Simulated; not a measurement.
# Zn_Se (+2) in a 54-atom cell of ZnSe (F-43m)

How does the lattice of ZnSe (F-43m) respond to Zn_Se at charge +2, and which states lie at the filling edge? The model is a cell of 54 host atoms with 1 Se taken out and 1 Zn put in.

Main program and level: unnamed code; plane-wave PAW DFT, r2SCAN; relaxation and single points of a defect supercell at fixed charge in a uniform background.

## Step 1: The starting structure

The cell holds 54 atoms: 28 Zn and 26 Se. Cell: a = 12.017 Å, b = 12.017 Å, c = 12.017 Å, α = 60.0°, β = 60.0°, γ = 60.0°. It derives from ZnSe (space group F-43m). Nearest the centre at fractional (0.417, 0.417, 0.417): Zn28 at 0.00 Å, Zn45 at 2.45 Å, Zn33 at 2.45 Å, Zn29 at 2.45 Å, Zn27 at 2.45 Å, Se46 at 4.01 Å, Se34 at 4.01 Å, Se30 at 4.01 Å. The cell carries charge +2.

Structure file:

```xyz
54
Lattice="0.0000 8.4973 8.4973 8.4973 0.0000 8.4973 8.4973 8.4973 0.0000" Properties=species:S:1:pos:R:3 pbc="T T T"
Zn    0.0000    0.0000    0.0000
Se    1.4162    1.4162    1.4162
Zn    2.8324    2.8324    0.0000
Se    4.2487    4.2487    1.4162
Zn    5.6649    5.6649    0.0000
Se    7.0811    7.0811    1.4162
Zn    2.8324    0.0000    2.8324
Se    4.2487    1.4162    4.2487
Zn    5.6649    2.8324    2.8324
Se    7.0811    4.2487    4.2487
Zn    8.4973    5.6649    2.8324
Se    9.9135    7.0811    4.2487
Zn    5.6649    0.0000    5.6649
Se    7.0811    1.4162    7.0811
Zn    8.4973    2.8324    5.6649
Se    9.9135    4.2487    7.0811
Zn   11.3298    5.6649    5.6649
Se   12.7460    7.0811    7.0811
Zn    0.0000    2.8324    2.8324
Se    1.4162    4.2487    4.2487
Zn    2.8324    5.6649    2.8324
Se    4.2487    7.0811    4.2487
Zn    5.6649    8.4973    2.8324
Se    7.0811    9.9135    4.2487
Zn    2.8324    2.8324    5.6649
Se    4.2487    4.2487    7.0811
Zn    5.6649    5.6649    5.6649
Zn    7.0811    7.0811    7.0811
Zn    8.4973    8.4973    5.6649
Se    9.9135    9.9135    7.0811
Zn    5.6649    2.8324    8.4973
Se    7.0811    4.2487    9.9135
Zn    8.4973    5.6649    8.4973
Se    9.9135    7.0811    9.9135
Zn   11.3298    8.4973    8.4973
Se   12.7460    9.9135    9.9135
Zn    0.0000    5.6649    5.6649
Se    1.4162    7.0811    7.0811
Zn    2.8324    8.4973    5.6649
Se    4.2487    9.9135    7.0811
Zn    5.6649   11.3298    5.6649
Se    7.0811   12.7460    7.0811
Zn    2.8324    5.6649    8.4973
Se    4.2487    7.0811    9.9135
Zn    5.6649    8.4973    8.4973
Se    7.0811    9.9135    9.9135
Zn    8.4973   11.3298    8.4973
Se    9.9135   12.7460    9.9135
Zn    5.6649    5.6649   11.3298
Se    7.0811    7.0811   12.7460
Zn    8.4973    8.4973   11.3298
Se    9.9135    9.9135   12.7460
Zn   11.3298   11.3298   11.3298
Se   12.7460   12.7460   12.7460
```

Screening for the image-charge correction: ε∞ = 7.48, ε0 = 10.54, computed on the host (DFPT, PBEsol, on the r2SCAN cell), and a cell off the functional's own equilibrium shifts the ionic part.

The cell's shortest repeat is 12.0 Å.

## Step 2: Relaxing the atoms, r2SCAN

Each atom starts 0.05 Å or so off its site in a random direction: a symmetric start keeps its symmetry, and would miss off-centre moves and Jahn–Teller distortions. Forces are taken at one point at (¼, ¼, ¼). The cell holds 2 electrons fewer than the neutral one, with a uniform background that keeps it neutral on the whole.

qp2.relax/input.yaml reads:

```yaml
crystal:
  lattice:
    - [0.0, 2.8324425, 2.8324425]
    - [2.8324425, 0.0, 2.8324425]
    - [2.8324425, 2.8324425, 0.0]
  atoms:
    - { symbol: Zn, position: [0.0, 0.0, 0.0] }
    - { symbol: Se, position: [0.25, 0.25, 0.25] }
  supercell: [3, 3, 3]
  defects: [{ substitution: { at: 27, symbol: Zn } }]
total_charge: 2
basis:
  ecutwfc: 500
  xc_grid: 2
hamiltonian:
  xc: r2scan
  pseudopotentials: { kind: paw, paw: { folder: soft_1 } }
kpoints:
  mp_grid: { grid: [1, 1, 1], shift: [0.25, 0.25, 0.25] }
scf:
  occupations: { method: fixed }
  max_iter: 80
output:
  forces: true
  charged_corrections: { epsilon: 7.48, static_epsilon: 10.54 }
relax:
  f_tol: 0.02
  max_steps: 80
  random_displacement: { amplitude: 0.05, seed: 5302 }
checkpoint:
  write: "../qp2.relax.run"
  compress: false
  write_wavefunctions: true
  write_every: 100000
```

Launch:

```bash
$ dft run input.yaml --threads 5 --pin off --max-ram 37683MiB --backend cuda --events-out ev --progress --plain --runs-dir out
```

Numbers of over 12 decimals in the logs are rounded to 6 here.

What it wrote:

```text
[... repeated set-up lines and file paths are left out, and long positions are rounded to six places ...]
Engine: dft, x86_64-unknown-linux-gnu
Pseudopotentials: kind: paw
Pseudopotential: Zn, paw, valence charge 12, recommended cutoff 500 eV (meta_gga), soft_1/Zn.paw
Pseudopotential: Se, paw, valence charge 16, recommended cutoff 500 eV (meta_gga), soft_1/Se.paw
Functional definition: r2SCAN
  parameter k0 = 0.174
  parameter k1 = 0.065
  parameter a1 = 4.9479
  exchange = r2scan_x(k0 = k0, k1 = k1, a1 = a1)
  correlation = r2scan_c
device memory: the entry about to start is reckoned to put 6.6 GiB on a device that reports 78.6 GiB free
GPU FFT provider: cuFFT
GPU libraries: cuBLAS 13.8.2, cuFFT 12.4.0, cuSOLVER 12.3.4
Crystal: 54 atoms, lattice volume = 1227.092 Å³
Basis set: ecut = 500 eV, 30923 PW (Γ), exchange–correlation on 180×180×180 points (8 copies of the dense FFT grid, shifted against one another)
Bands: 450, of which v1, the nominal top of the filled ones, is band 375 counted from 1 (374 counted from 0)
Symmetry: 1 space group operations
k-points: 1
Non-local potential: Zn, projectors of the file, l = 0: 2, l = 1: 2, l = 2: 3, l = 3: 1
Non-local potential: Se, projectors of the file, l = 0: 2, l = 1: 2, l = 2: 3, l = 3: 1
PAW form: soft (Blöchl's): semilocal exchange-correlation on the pseudo side does not see the compensation charge
PAW frozen core: Zn, regenerated for the run's functional (the file was generated under x = pbe(κ = 0.804, μ = 0.219515), c = pbe(β = 0.066725))
PAW frozen core: Se, regenerated for the run's functional (the file was generated under x = pbe(κ = 0.804, μ = 0.219515), c = pbe(β = 0.066725))
PAW one-centre angular grid: Zn, 590 points (default); XC on 160 Gauss nodes
PAW one-centre angular grid: Se, 590 points (default); XC on 160 Gauss nodes
Initial density: superposition of atomic densities (chi_scale 0.1, normalization cell, long waves kept (reshape's long-wave potential 0.38 eV rms))
Initial wavefunctions: pseudopotential atomic-orbital guess
GPU buffer pool allocated for 729000 grid points (all kernels)
GPU transforms: local potential and band sums: pruned to the plane-wave sphere, on 90×90×90
Functional: x = r2scan, c = r2scan; τ floored in thin density (d = 2e-4 eV/Å³)
SCF iter   1: F=—  HF=-235614.722221 eV  |F-HF|=—  |Δ(HF+E_count)|=         —  Δρ=7.96e-2  dr2=4.69e1  dr2_τ=1.71e-1  ethr=3.10e-3  ⟨swp⟩=5.0  Hψ=1504  notcnv=0  defer=72
preconditioner: auto → Resta (q_TF=auto, 2.513 Å⁻¹)  ε∞=4.3  [insulator: Δε(μ)=0.203 eV  Ē_g=12.872 eV  n_scr=330 (ndim 8)  ℏωp=23.5 eV  f_vac=0.056  ε∞_Penn≈4.3]
SCF iter   2: F=—  HF=-235603.585506 eV  |F-HF|=—  |Δ(HF+E_count)|=    1.11e1  Δρ=1.80e-2  dr2=2.98e0  dr2_τ=8.42e-2  ethr=3.10e-3  ⟨swp⟩=3.0  Hψ=726  notcnv=0  defer=72
SCF iter   3: F=—  HF=-235602.730176 eV  |F-HF|=—  |Δ(HF+E_count)|=   8.55e-1  Δρ=1.37e-2  dr2=1.70e0  dr2_τ=1.11e-2  ethr=3.98e-4  ⟨swp⟩=2.0  Hψ=722  notcnv=0  defer=72
SCF iter   4: F=—  HF=-235602.806128 eV  |F-HF|=—  |Δ(HF+E_count)|=   7.60e-2  Δρ=5.48e-3  dr2=2.38e-1  dr2_τ=2.41e-3  ethr=2.27e-4  ⟨swp⟩=2.0  Hψ=600  notcnv=0  defer=73
SCF iter   5: F=—  HF=-235602.912327 eV  |F-HF|=—  |Δ(HF+E_count)|=   1.06e-1  Δρ=1.47e-3  dr2=4.53e-2  dr2_τ=7.74e-4  ethr=3.17e-5  ⟨swp⟩=2.0  Hψ=721  notcnv=0  defer=73
SCF iter   6: F=—  HF=-235602.909559 eV  |F-HF|=—  |Δ(HF+E_count)|=   2.77e-3  Δρ=9.95e-4  dr2=7.58e-3  dr2_τ=6.50e-5  ethr=6.05e-6  ⟨swp⟩=3.0  Hψ=627  notcnv=0  defer=73
SCF iter   7: F=—  HF=-235602.908691 eV  |F-HF|=—  |Δ(HF+E_count)|=   8.68e-4  Δρ=4.50e-4  dr2=1.49e-3  dr2_τ=1.69e-5  ethr=1.01e-6  ⟨swp⟩=2.0  Hψ=600  notcnv=0  defer=73
SCF iter   8: F=—  HF=-235602.909501 eV  |F-HF|=—  |Δ(HF+E_count)|=   8.10e-4  Δρ=1.42e-4  dr2=1.30e-4  dr2_τ=1.53e-6  ethr=1.98e-7  ⟨swp⟩=2.0  Hψ=600  notcnv=0  defer=73
SCF iter   9: F=—  HF=-235602.909502 eV  |F-HF|=—  |Δ(HF+E_count)|=   1.41e-6  Δρ=6.64e-5  dr2=2.73e-5  dr2_τ=3.28e-7  ethr=1.73e-8  ⟨swp⟩=2.0  Hψ=754  notcnv=0  defer=73
SCF iter  10: F=-235602.909504 eV  HF=-235602.909503 eV  |F-HF|=5.91e-7  |Δ(HF+E_count)|=   1.32e-6  Δρ=2.34e-5  dr2=3.09e-6  dr2_τ=4.23e-8  ethr=1.33e-9  ⟨swp⟩=4.0  Hψ=1579  notcnv=0
SCF 1 converged in 10 iterations: F = -235602.909504 eV  dr2 = 3.09e-6
  greatest PAW one-centre occupation: 1.000 electrons in one spin orbital (limit 2), on the Se atom at site 23 (counted from 0), in its partial waves of l = 2
relax step   1: F+E_penalty+E_count = -235602.90950383 eV  Δ(F+E_penalty+E_count) = +0.000e0 eV  max|allowed force component| = 1.054e0 eV/Å  Δτ_max = 0.0000 Å  (10 SCF iters, dr2 threshold 1.00e-5 eV, accepted)
[... the SCF cycles and remarks between the steps are left out from here to the last step ...]
relax step   2: F+E_penalty+E_count = -235604.00553118 eV  Δ(F+E_penalty+E_count) = -1.096e0 eV  max|allowed force component| = 5.623e-1 eV/Å  Δτ_max = 0.1416 Å  (7 SCF iters, dr2 threshold 6.95e-5 eV, accepted)
relax step   3: F+E_penalty+E_count = -235604.39275901 eV  Δ(F+E_penalty+E_count) = -3.872e-1 eV  max|allowed force component| = 1.755e-1 eV/Å  Δτ_max = 0.2000 Å  (8 SCF iters, dr2 threshold 1.98e-5 eV, accepted)
relax step   4: F+E_penalty+E_count = -235604.43336290 eV  Δ(F+E_penalty+E_count) = -4.060e-2 eV  max|allowed force component| = 5.829e-2 eV/Å  Δτ_max = 0.1757 Å  (8 SCF iters, dr2 threshold 3.00e-6 eV, accepted)
relax step   5: F+E_penalty+E_count = -235604.43772653 eV  Δ(F+E_penalty+E_count) = -4.364e-3 eV  max|allowed force component| = 1.873e-2 eV/Å  Δτ_max = 0.0467 Å  (8 SCF iters, accepted)
SCF iter   1: F=—  HF=-235604.428618 eV  |F-HF|=—  |Δ(HF+E_count)|=         —  Δρ=6.10e-4  dr2=4.67e-3  dr2_τ=6.97e-3  ethr=6.43e-6  ⟨swp⟩=6.0  Hψ=1002  notcnv=0  defer=72
SCF iter   2: F=—  HF=-235604.436241 eV  |F-HF|=—  |Δ(HF+E_count)|=   7.62e-3  Δρ=2.69e-4  dr2=3.33e-4  dr2_τ=2.32e-5  ethr=6.22e-7  ⟨swp⟩=3.0  Hψ=822  notcnv=0  defer=72
SCF iter   3: F=—  HF=-235604.436368 eV  |F-HF|=—  |Δ(HF+E_count)|=   1.27e-4  Δρ=1.41e-4  dr2=9.90e-5  dr2_τ=1.30e-6  ethr=4.43e-8  ⟨swp⟩=2.0  Hψ=600  notcnv=0  defer=73
SCF iter   4: F=—  HF=-235604.438303 eV  |F-HF|=—  |Δ(HF+E_count)|=   1.93e-3  Δρ=5.35e-5  dr2=2.73e-5  dr2_τ=2.29e-7  ethr=1.32e-8  ⟨swp⟩=2.0  Hψ=720  notcnv=0  defer=71
SCF iter   5: F=—  HF=-235604.438296 eV  |F-HF|=—  |Δ(HF+E_count)|=   6.73e-6  Δρ=1.83e-5  dr2=7.60e-6  dr2_τ=5.08e-8  ethr=3.64e-9  ⟨swp⟩=2.0  Hψ=707  notcnv=0  defer=72
SCF iter   6: F=—  HF=-235604.438297 eV  |F-HF|=—  |Δ(HF+E_count)|=   5.05e-7  Δρ=7.21e-6  dr2=1.35e-6  dr2_τ=7.72e-9  ethr=1.01e-9  ⟨swp⟩=2.0  Hψ=714  notcnv=0  defer=72
SCF iter   7: F=—  HF=-235604.438297 eV  |F-HF|=—  |Δ(HF+E_count)|=   1.70e-7  Δρ=2.78e-6  dr2=1.99e-7  dr2_τ=1.55e-9  ethr=1.80e-10  ⟨swp⟩=2.0  Hψ=720  notcnv=0  defer=72
SCF iter   8: F=-235604.438297 eV  HF=-235604.438297 eV  |F-HF|=1.02e-8  |Δ(HF+E_count)|=   3.73e-8  Δρ=1.07e-6  dr2=1.53e-8  dr2_τ=2.06e-10  ethr=1.33e-11  ⟨swp⟩=5.0  Hψ=1423  notcnv=0
SCF 6 converged in 8 iterations: F = -235604.438297 eV  dr2 = 1.53e-8
relax step   6: F+E_penalty+E_count = -235604.43829680 eV  Δ(F+E_penalty+E_count) = -5.703e-4 eV  max|allowed force component| = 9.300e-3 eV/Å  Δτ_max = 0.0196 Å  (8 SCF iters, accepted)
NSCF: frozen V_eff on 1 k-points
the band table was solved once a step of the walk had ended and its energy, with any forces and stress, was formed, with the checks that follow a solve (2056 applications of the Hamiltonian). They found nothing against the state; [...]
iter 1 solved again at ethr=2.19e-12 eV; its pass at ethr=3.10e-3 eV (dr2=1.64e-8 eV) is discarded
SCF iter   1: F=—  HF=-235604.438297 eV  |F-HF|=—  |Δ(HF+E_count)|=         —  Δρ=1.07e-6  dr2=1.52e-8  dr2_τ=2.06e-10  ethr=2.19e-12  ⟨swp⟩=2.0  Hψ=1495  notcnv=0
SCF iter   2: F=-235604.438297 eV  HF=-235604.438297 eV  |F-HF|=5.82e-10  |Δ(HF+E_count)|=   1.63e-9  Δρ=4.96e-7  dr2=4.63e-9  dr2_τ=4.97e-11  ethr=2.03e-12  ⟨swp⟩=3.0  Hψ=1195  notcnv=0
SCF 7 converged in 2 iterations: F = -235604.438297 eV  dr2 = 4.63e-9
NSCF: frozen V_eff on 1 k-points
the band table was solved once a step of the walk had ended and its energy, with any forces and stress, was formed, with the checks that follow a solve (1572 applications of the Hamiltonian). They found nothing against the state; [...]
SCF converged after 2 iterations
Free energy (F): -235604.438297 eV
Harris-Foulkes:  -235604.438297 eV  (|F-HF|=5.82e-10)
Internal energy: -235604.438297 eV  (E = F + TS)
E sigma→0 (E₀):  -235604.438297 eV
Fermi energy:    6.110467 eV
--- Per-component energies (eV) ---
  E_band       = -10587.652303
  E_kinetic    = 6962.166602
  E_local      = -131099.459313  (includes V_loc(G=0)·N_el)
  E_nonlocal   = 13929.047539
  E_hartree    = 60386.299025
  E_xc         = -4036.497387
  E_vxc        = -3931.942502  (∫ρ·V_xc dr)
  E_paw        = -109340.530057  (= ΣΔE_a)
  E_vpaw       = -17416.477349  (= ΣTr[D̂ρ^β])
  E_aug_tail   = 0.001999  (compensation charges beyond the density's cutoff)
  E_vtau       = 196.410336  (kinetic-family band-sum trace: ∫τ·v_τ [+ j·A + Jᵃ·Aᵃ] dr)
  E_ewald      = -72354.469672
  E_core_change = -50.997032  (= ΣΔE_core)
  E_smearing   = -0.000000  (= −TS)
  E_closure    = 0.000000  (closes the sum)
  E_deformation_potential = 24.367230  (in the stress; not in F)
  Σ components = -235604.438297   (vs F -235604.438297, Δ=0.00e0)
--- Forces (eV/Å), atoms counted from 1 ---
  atom   1  Zn     0.00010236     0.00014751     0.00062898
  atom   2  Se     0.00023183    -0.00300184    -0.00284728
  [... 23 atoms left out ...]
  atom  26  Se     0.00103061    -0.00019405    -0.00091433
  atom  27  Zn    -0.00039034    -0.00061635     0.00257759
  atom  28  Zn    -0.00355311    -0.00253497    -0.00116633
  atom  29  Zn     0.00219659     0.00453757     0.00869087
  atom  30  Se     0.00235068     0.00220344    -0.00930976
  [... 1 atom left out ...]
  atom  32  Se     0.00082614    -0.00360226     0.00262999
  atom  33  Zn     0.00010493     0.00779063     0.00135202
  atom  34  Se     0.00267929    -0.00894843     0.00328725
  [... 10 atoms left out ...]
  atom  45  Zn     0.00644993    -0.00026868     0.00204105
  atom  46  Se    -0.00785476     0.00283910     0.00164865
  [... 8 atoms left out ...]
  max |Σ_I F_I| component: 1.72e-4 eV/Å
--- Charged-cell corrections in eV (Makov–Payne, q = +2.000 e, ε = 10.540) ---
  F (periodic)     = -235604.438297  (uncorrected; the corrections below are reported, never added to it)
  E_corr1          = +0.737149  (monopole, q²α_M/2εL)
  F Makov-Payne    = -235603.701148  (F + E_corr1; no measured alignment; for a localised charge, not one spread in a band: unchecked)
  no potential alignment in this run, which stands beside a crystal: run the host's input off dft write-host-input, and read the two finished runs by dft place-levels (neither reads a slab, a wire or a sheet, whose cell leaves a vacuum)
--- Band table (eV) ---
  k-point 0: bands = ["-41.5556", "-41.5553", "-41.5552", "-41.5551", [... 442 left out ...] "14.2332", "14.3341", "14.3497", "14.3501"]
--- Relaxed structure (6 steps of the walk, 6 accepted, 0 SCFs on fresh bases) ---
  F+E_penalty+E_count = -235604.43829680 eV   max|allowed force component| = 9.300e-3 eV/Å
  atoms:
    - { symbol: Zn, position: [-6.549523441075377e-6, -0.000175, 5.037311631755052e-5] }
    - { symbol: Se, position: [0.082928, 0.082685, 0.082968] }
    [... 23 atoms left out ...]
    - { symbol: Se, position: [0.418343, 0.418153, 0.079868] }
    - { symbol: Zn, position: [0.316832, 0.316682, 0.316979] }
    - { symbol: Zn, position: [0.422153, 0.422204, 0.422511] }
    - { symbol: Zn, position: [0.320527, 0.320416, 0.705336] }
    - { symbol: Se, position: [0.418342, 0.418185, 0.749342] }
    [... 1 atom left out ...]
    - { symbol: Se, position: [0.417966, 0.748631, 0.080741] }
    - { symbol: Zn, position: [0.320526, 0.705290, 0.320604] }
    - { symbol: Se, position: [0.418376, 0.749078, 0.418471] }
    [... 10 atoms left out ...]
    - { symbol: Zn, position: [0.705296, 0.320395, 0.320659] }
    - { symbol: Se, position: [0.749212, 0.418233, 0.418442] }
    [... 8 atoms left out ...]
```

It took 11 s on 1 × NVIDIA H100 80GB HBM3 with 5 threads of AMD EPYC 7R13 (Zen 3), shared host; peak memory 2.3 GiB; 17 s of CPU time.

Relaxation path:

```csv
step,energy less that of the first step (eV),largest force component (eV/Å)
1,0.0000,1.0542
2,-1.0960,0.5623
3,-1.4833,0.1755
4,-1.5239,0.0583
5,-1.5282,0.0187
6,-1.5288,0.0093
```

The atoms that moved most (Å, from the sites as typed, ahead of the random displacement, the mean shift of all atoms taken out):

```csv
atom,dx,dy,dz,length
Zn27,-0.279,-0.279,-0.279,0.483
Zn33,0.222,-0.216,0.222,0.381
Zn45,-0.216,0.221,0.221,0.380
Zn29,0.221,0.220,-0.216,0.379
Zn28,0.098,0.097,0.096,0.168
Zn41,0.013,0.050,0.013,0.054
Zn49,0.013,0.013,0.050,0.054
Zn17,0.050,0.013,0.013,0.053
```

The largest force component ends at 0.0093 eV/Å, within the tolerance of 0.02 eV/Å. The energy fell by 1.53 eV, counted from the randomly displaced start.

Neighbours of Zn28 at the end:

```csv
atom,distance (Å)
Zn29,2.779
Zn33,2.782
Zn45,2.782
Zn27,3.104
Se30,3.881
Se34,3.882
Se46,3.883
Se12,4.018
Se16,4.018
Se24,4.019
Se32,4.020
Se40,4.020
Se44,4.021
```

(Part 1 of 2 ends here.)

[Logs are printed without paths, hosts, clocks, repeated set-up lines and the standing remarks that a program may print on its own settings, such as how far it seeks lower states.]

[Hosts, paths, dates, database ids (printed as entryN), source tags and the programs' standing remarks are cut or masked in the printed files.]

[A defect's name tells the site on which it was built; relaxed atoms can leave that site.]

[For some hosts the program warned that the k-mesh of the response run may be too coarse for force constants and the static dielectric constant; such warnings are not shown here.]
